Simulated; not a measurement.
# V4GaS8 (F-43m): from the cell to its phonons

The cell of V4GaS8 (F-43m) is at rest. What are its phonons? After the zone centre comes a 2×2×2 q mesh on a 6×6×6 k mesh.

Main program and level: unnamed code; DFT PBEsol, scalar-relativistic, plane waves, PAW; PAW set soft_1.

### 1. Starting point

The structure is cubic, space group F-43m (No. 216). Conventional cell: a = 9.507 Å, b = 9.507 Å, c = 9.507 Å, α = 90.00°, β = 90.00°, γ = 90.00°. Nearest to V lie 6 S at 2.26 to 2.50 Å. Nearest to Ga lie 4 S at 2.27 Å. Nearest to S lie 3 V at 2.26 Å. Nearest to S lie 1 Ga at 2.27 Å and 3 V at 2.50 Å. Farther neighbours and most contacts between anions are not listed.

### 2. Linear response at the zone centre

The cell comes from relaxations at this level that are not shown. The zone centre comes first: it holds the modes that light can see, as far as symmetry allows. No field response is asked, since the mesh shows no gap.

Input file input.yaml:

```yaml
crystal:
  lattice:
    - [0.0, 4.7537408654, 4.7537408654]
    - [4.7537408654, 0.0, 4.7537408654]
    - [4.7537408654, 4.7537408654, 0.0]
  atoms:
    - { symbol: V, position: [0.6039072338, 0.6039072338, 0.6039072338] }
    - { symbol: V, position: [0.1882782986, 0.6039072338, 0.6039072338] }
    - { symbol: V, position: [0.6039072338, 0.6039072338, 0.1882782986] }
    - { symbol: V, position: [0.6039072338, 0.1882782986, 0.6039072338] }
    - { symbol: Ga, position: [0.0, 0.0, 0.0] }
    - { symbol: S, position: [0.3694842378, 0.3694842378, 0.3694842378] }
    - { symbol: S, position: [0.8915472866, 0.3694842378, 0.3694842378] }
    - { symbol: S, position: [0.3694842378, 0.3694842378, 0.8915472866] }
    - { symbol: S, position: [0.3694842378, 0.8915472866, 0.3694842378] }
    - { symbol: S, position: [0.862428067, 0.862428067, 0.862428067] }
    - { symbol: S, position: [0.4127157989, 0.862428067, 0.862428067] }
    - { symbol: S, position: [0.862428067, 0.862428067, 0.4127157989] }
    - { symbol: S, position: [0.862428067, 0.4127157989, 0.862428067] }
kpoints:
  mp_grid: { grid: [6, 6, 6] }
hamiltonian:
  xc: pbesol
  pseudopotentials: { kind: paw, paw: { folder: soft_1 }, xc_functional: pbe }
scf:
  occupations: { method: methfessel_paxton, width: 0.2 }
output:
  eigenvalues: true
phonons:
  method: dfpt
```

Started as:

```
$ dft run input.yaml --threads 16 --pin off --max-ram 61440MiB --backend cuda --events-out ev --progress --plain --runs-dir out --max-vram 78GiB
```

Numbers of over 12 decimals in the logs are rounded to 6 here.

The program printed:

```text
Engine: dft, aarch64-unknown-linux-gnu
Pseudopotentials: kind: paw
Pseudopotential: V, paw, valence charge 13, recommended cutoff 420 eV (normal), soft_1/V.paw
Pseudopotential: Ga, paw, valence charge 13, recommended cutoff 420 eV (normal), soft_1/Ga.paw
Pseudopotential: S, paw, valence charge 6, recommended cutoff 420 eV (normal), soft_1/S.paw
Functional definition: PBEsol
  exchange = pbesol_x
  correlation = pbesol_c
concurrent solve slots: 14 of 16 are kept, ahead of what memory takes: no pass of the eigensolver takes more rounds on 14
[...]
Crystal: 13 atoms, lattice volume = 214.851 Å³
Basis set: ecut = 420 eV, 4279 PW (Γ), exchange–correlation on 90×90×90 points (8 copies of the dense FFT grid, shifted against one another)
Bands: 70, of which v1, the nominal top of the filled ones, is band 57 counted from 1 (56 counted from 0)
Symmetry: 24 space group operations
k-points: 68 of 216 (irreducible under 2 space group operations, time reversal used)
Non-local potential: V, projectors of the file, l = 0: 3, l = 1: 2, l = 2: 3, l = 3: 1
Non-local potential: Ga, projectors of the file, l = 0: 2, l = 1: 2, l = 2: 3, l = 3: 1
Non-local potential: S, projectors of the file, l = 0: 2, l = 1: 2, l = 2: 1
PAW form: soft (Blöchl's): semilocal exchange-correlation on the pseudo side does not see the compensation charge
PAW frozen core: V, regenerated for the run's functional, and the local potential with it (the file was generated under x = pbe(κ = 0.804, μ = 0.219515), c = pbe(β = 0.066725))
PAW frozen core: Ga, regenerated for the run's functional, and the local potential with it (the file was generated under x = pbe(κ = 0.804, μ = 0.219515), c = pbe(β = 0.066725))
PAW frozen core: S, regenerated for the run's functional, and the local potential with it (the file was generated under x = pbe(κ = 0.804, μ = 0.219515), c = pbe(β = 0.066725))
PAW one-centre angular grid: V, 590 points (default); XC on 64 Gauss nodes
PAW one-centre angular grid: Ga, 590 points (default); XC on 64 Gauss nodes
PAW one-centre angular grid: S, 110 points (default); XC on 64 Gauss nodes
Initial density: superposition of atomic densities (chi_scale 0.1, normalization cell, long waves kept (reshape's long-wave potential 0.04 eV rms))
Initial wavefunctions: pseudopotential atomic-orbital guess
[...]
Functional: x = pbesol(κ = 0.804, μ = 0.123457), c = pbesol(β = 0.046)
SCF iter   1: F=—  HF=-22390.822254 eV  |F-HF|=—  |Δ(HF+E_count)|=         —  Δρ=1.73e-1  dr2=1.61e2  ethr=3.10e-3  ⟨swp⟩=6.3  Hψ=20872  notcnv=0
preconditioner: auto → Kerker (q_TF=auto, 2.451 Å⁻¹)  [metal: Δε(μ)=0.044 eV  Ē_g=7.387 eV  σ=0.200 eV  W_gap=0.19  n_scr=58 (ndim 8)  ℏωp=22.8 eV  f_vac=0.000  D(μ)=8.76/eV (n_scr^D=64)]
SCF iter   2: F=—  HF=-22382.212086 eV  |F-HF|=—  |Δ(HF+E_count)|=    8.61e0  S|Δr|=    0.00e0  Δρ=8.79e-2  dr2=5.04e1  ethr=3.10e-3  ⟨swp⟩=3.0  Hψ=8337  notcnv=0  defer=269
SCF iter   3: F=—  HF=-22377.133535 eV  |F-HF|=—  |Δ(HF+E_count)|=    5.08e0  S|Δr|=    0.00e0  Δρ=2.62e-2  dr2=4.28e0  ethr=3.10e-3  ⟨swp⟩=4.1  Hψ=9350  notcnv=0  defer=269
SCF iter   4: F=—  HF=-22376.622746 eV  |F-HF|=—  |Δ(HF+E_count)|=   5.11e-1  S|Δr|=    0.00e0  Δρ=8.54e-3  dr2=4.47e-1  ethr=3.10e-3  ⟨swp⟩=2.1  Hψ=6013  notcnv=0  defer=315
SCF iter   5: F=—  HF=-22376.579377 eV  |F-HF|=—  |Δ(HF+E_count)|=   4.34e-2  S|Δr|=    0.00e0  Δρ=4.36e-3  dr2=4.59e-2  ethr=3.96e-4  ⟨swp⟩=2.0  Hψ=7225  notcnv=0  defer=315
SCF iter   6: F=—  HF=-22376.554973 eV  |F-HF|=—  |Δ(HF+E_count)|=   2.44e-2  S|Δr|=    0.00e0  Δρ=1.85e-3  dr2=1.19e-2  ethr=4.06e-5  ⟨swp⟩=2.0  Hψ=8201  notcnv=0  defer=315
[...]
SCF iter  15: F=—  HF=-22376.553291 eV  |F-HF|=—  |Δ(HF+E_count)|=  7.28e-12  S|Δr|=    0.00e0  Δρ=1.12e-7  dr2=2.06e-11  ethr=1.00e-12  ⟨swp⟩=2.0  Hψ=4815  notcnv=0  defer=315
SCF iter  16: F=—  HF=-22376.553291 eV  |F-HF|=—  |Δ(HF+E_count)|=  2.91e-11  S|Δr|=    0.00e0  Δρ=3.93e-8  dr2=4.36e-12  ethr=1.00e-12  ⟨swp⟩=15.1  Hψ=29895  notcnv=0
SCF iter  17: F=-22376.553291 eV  HF=-22376.553291 eV  |F-HF|=0.00e0  |Δ(HF+E_count)|=  3.27e-11  S|Δr|=    0.00e0  Δρ=1.89e-8  dr2=9.97e-13  ethr=1.00e-12  ⟨swp⟩=6.0  Hψ=18633  notcnv=0
SCF 1 converged in 17 iterations: F = -22376.553291 eV  dr2 = 9.97e-13
  greatest PAW one-centre occupation: 1.000 electrons in one spin orbital (limit 2), on the V atom at site 3 (counted from 0), in its partial waves of l = 0
[...]
NSCF: frozen V_eff on 16 k-points
[...]
NSCF: frozen V_eff on 16 k-points
[...]
DFPT response loops at q = (0, 0, 0) (fractional): preconditioner auto → Kerker (q_TF=auto, 2.451 Å⁻¹) (partly filled bands, converged f_vac=0.005); β = 1.00, the filter's whole step (`scf.mixing.beta` (0.50) is not read by the response loops under this deck's `scf.mixing.preconditioner`; to damp them name `kerker` or `kerker_dos`, under which they read `scf.mixing.beta`, and type it under 1.00, their step now; both keys bind the ground state too); Anderson in place of MSR1; while a model of the screening serves, it and β = 1 on shorter waves in the place of filter and β
SCF converged after 17 iterations
Stability not checked: this state was not tested for a lower state beside it, because cold or Methfessel-Paxton smearing, or corrected tetrahedra, fill the levels in a way that the test cannot read (fill_not_monotonic; see scf.lower_state_search)
Free energy (F): -22376.553291 eV
Harris-Foulkes:  -22376.553291 eV  (|F-HF|=0.00e0)
Internal energy: -22376.554863 eV  (E = F + TS)
E sigma→0 (E₀):  -22376.553684 eV
Entropy (-TS):   0.001572 eV (0.121 meV/atom)
Fermi energy:    9.923560 eV
--- Per-component energies (eV) ---
  E_band       = -855.428967
  E_kinetic    = 2149.209552
  E_local      = -8998.724160  (includes V_loc(G=0)·N_el)
  E_nonlocal   = 515.414900
  E_hartree    = 4058.755663
  E_xc         = -1229.108302
  E_vxc        = -1304.282223  (∫ρ·V_xc dr)
  E_paw        = -11087.579277  (= ΣΔE_a)
  E_vpaw       = -1334.562371  (= ΣTr[D̂ρ^β])
  E_aug_tail   = 0.003946  (compensation charges beyond the density's cutoff)
  E_ewald      = -7786.484477
  E_core_change = 1.957291  (= ΣΔE_core)
  E_smearing   = 0.001572  (= −TS)
  E_closure    = -0.000000  (closes the sum)
  Σ components = -22376.553291   (vs F -22376.553291, Δ=0.00e0)
--- Band table (eV; the first three rows and the last of 68) ---
  k-point 0: bands = [... 53 lower, 9.0789, 9.0789, 9.0789, 10.0045, 10.0045, 10.0045, 11.4335, 11.4335, ... 1 higher]
  k-point 1: bands = [... 53 lower, 8.9138, 9.1810, 9.1810, 10.0401, 10.0401, 10.0763, 11.3650, 11.3650, ... 1 higher]
  k-point 2: bands = [... 53 lower, 8.7862, 9.3507, 9.3507, 10.0554, 10.0554, 10.1077, 11.3117, 11.3202, ... 1 higher]
  k-point 67: bands = [... 53 lower, 8.9164, 9.4036, 9.4036, 10.0457, 10.0457, 10.0864, 11.2975, 11.3531, ... 1 higher]
--- Phonons (Γ-DFPT): 4 representative perturbations + reference (Σ response iterations 25) ---
  ASR residual: 1.925e-4 → 0.000e0 eV/Å²; symmetrization residual: 6.654e-8 eV/Å²
  ASR residual per site (eV/Å²): 1.20e-4 1.20e-4 1.20e-4 1.20e-4 2.15e-5 1.92e-4 1.92e-4 1.92e-4 1.92e-4 1.49e-4 1.49e-4 1.49e-4 1.49e-4
  Γ frequencies (cm⁻¹): 0.00 0.00 0.00 110.61 110.61 110.61 150.14 150.14 150.14 173.33 173.33 173.33 196.63 196.63 234.48 234.48 234.48 259.65 259.65 296.39 296.39 296.39 326.64 341.44 341.44 341.44 346.64 346.64 346.64 350.00 350.00 363.51 363.51 363.51 392.81 432.30 454.12 454.12 454.12
  non-analytic LO–TO correction: not included (Born effective charges unavailable; polar crystals: no LO–TO splitting at Γ)
```

Elapsed: 5.4 s, on 1 × NVIDIA GB200 with 16 threads of Arm Neoverse V2, shared host; peak memory 2.2 GiB.

The column dr2 measures how far the density is from self-consistency, as an energy; F and HF (Harris–Foulkes) agree once it is small.

This step gave:

```
volume per atom                                         : 16.53 Å³
gap on the k-mesh                                       : 0 eV
sum-rule residual before enforcement                    : 1.92e-4 eV/Å²
point group                                             : -43m
highest optical mode at the zone centre (no LO-TO term) : 454.1 cm⁻¹
lowest optical zone-centre mode                         : 110.6 cm⁻¹
```

Patterns of degenerate modes are one choice out of their space. Modes at Γ, with each element's share of the kinetic energy; the lowest 24 and highest 6 of 39:

```
mode  frequency (cm⁻¹)  symmetry  V %  Ga %  S %
   1               0.0  acoustic   38    13   48
   2               0.0  acoustic   38    13   48
   3               0.0  acoustic   38    13   48
   4             110.6        T2   37    30   32
   5             110.6        T2   37    30   32
   6             110.6        T2   37    30   32
   7             150.1        T1   44     0   56
   8             150.1        T1   44     0   56
   9             150.1        T1   44     0   56
  10             173.3        T2   35    30   35
  11             173.3        T2   35    30   35
  12             173.3        T2   35    30   35
  13             196.6         E   62     0   38
  14             196.6         E   62     0   38
  15             234.5        T1    0     0  100
  16             234.5        T1    0     0  100
  17             234.5        T1    0     0  100
  18             259.6         E    3     0   97
  19             259.6         E    3     0   97
  20             296.4        T2   11     6   83
  21             296.4        T2   11     6   83
  22             296.4        T2   11     6   83
  23             326.6        A1   72     0   28
  24             341.4        T2   42     0   58
  34             363.5        T2    0    20   80
  35             392.8        A1    5     0   95
  36             432.3        A1   23     0   77
  37             454.1        T2   37     0   63
  38             454.1        T2   37     0   63
  39             454.1        T2   37     0   63
```

Displacements in mode 4 (110.6 cm⁻¹), the largest set to 1:
```
V1  -0.01 -0.31  0.26
V2  -0.01 -0.26  0.30
V3   0.87  0.58 -0.58
V4  -0.89  0.63 -0.63
Ga5  0.05 -1.00  1.00
S6  -0.01  0.60 -0.56
S7  -0.01  0.56 -0.60
S8  -0.70 -0.09  0.09
S9   0.67 -0.13  0.12
S10  0.00  0.45 -0.41
S11  0.00  0.41 -0.45
S12 -0.76 -0.31  0.31
S13  0.75 -0.35  0.35
```

Displacements in mode 37 (454.1 cm⁻¹), the largest set to 1:
```
V1   0.02  0.58 -0.50
V2  -0.24  0.44 -0.64
V3  -0.54  0.01 -0.34
V4   0.33 -0.13 -0.20
Ga5  0.01 -0.01  0.03
S6   0.39  0.37  0.42
S7  -0.10  0.10  0.14
S8  -0.69 -0.71  0.73
S9   0.98 -0.99  1.00
S10  0.05  0.03  0.06
S11 -0.01  0.00  0.03
S12 -0.07 -0.09  0.10
S13  0.11 -0.12  0.13
```

Before it was imposed, the acoustic sum rule was missed by 1.9e-4 eV/Å². Small misses are needed for a sound result but don't prove that mesh and cutoff are converged. The lowest optical mode is real, 111 cm⁻¹.

(Continued in part 2 of 3.)

[Logs are printed without paths, hosts, clocks, repeated set-up lines and the standing remarks that a program may print on its own settings, such as how far it seeks lower states.]

[Hosts, paths, dates, database ids (printed as entryN), source tags and the programs' standing remarks are cut or masked in the printed files.]
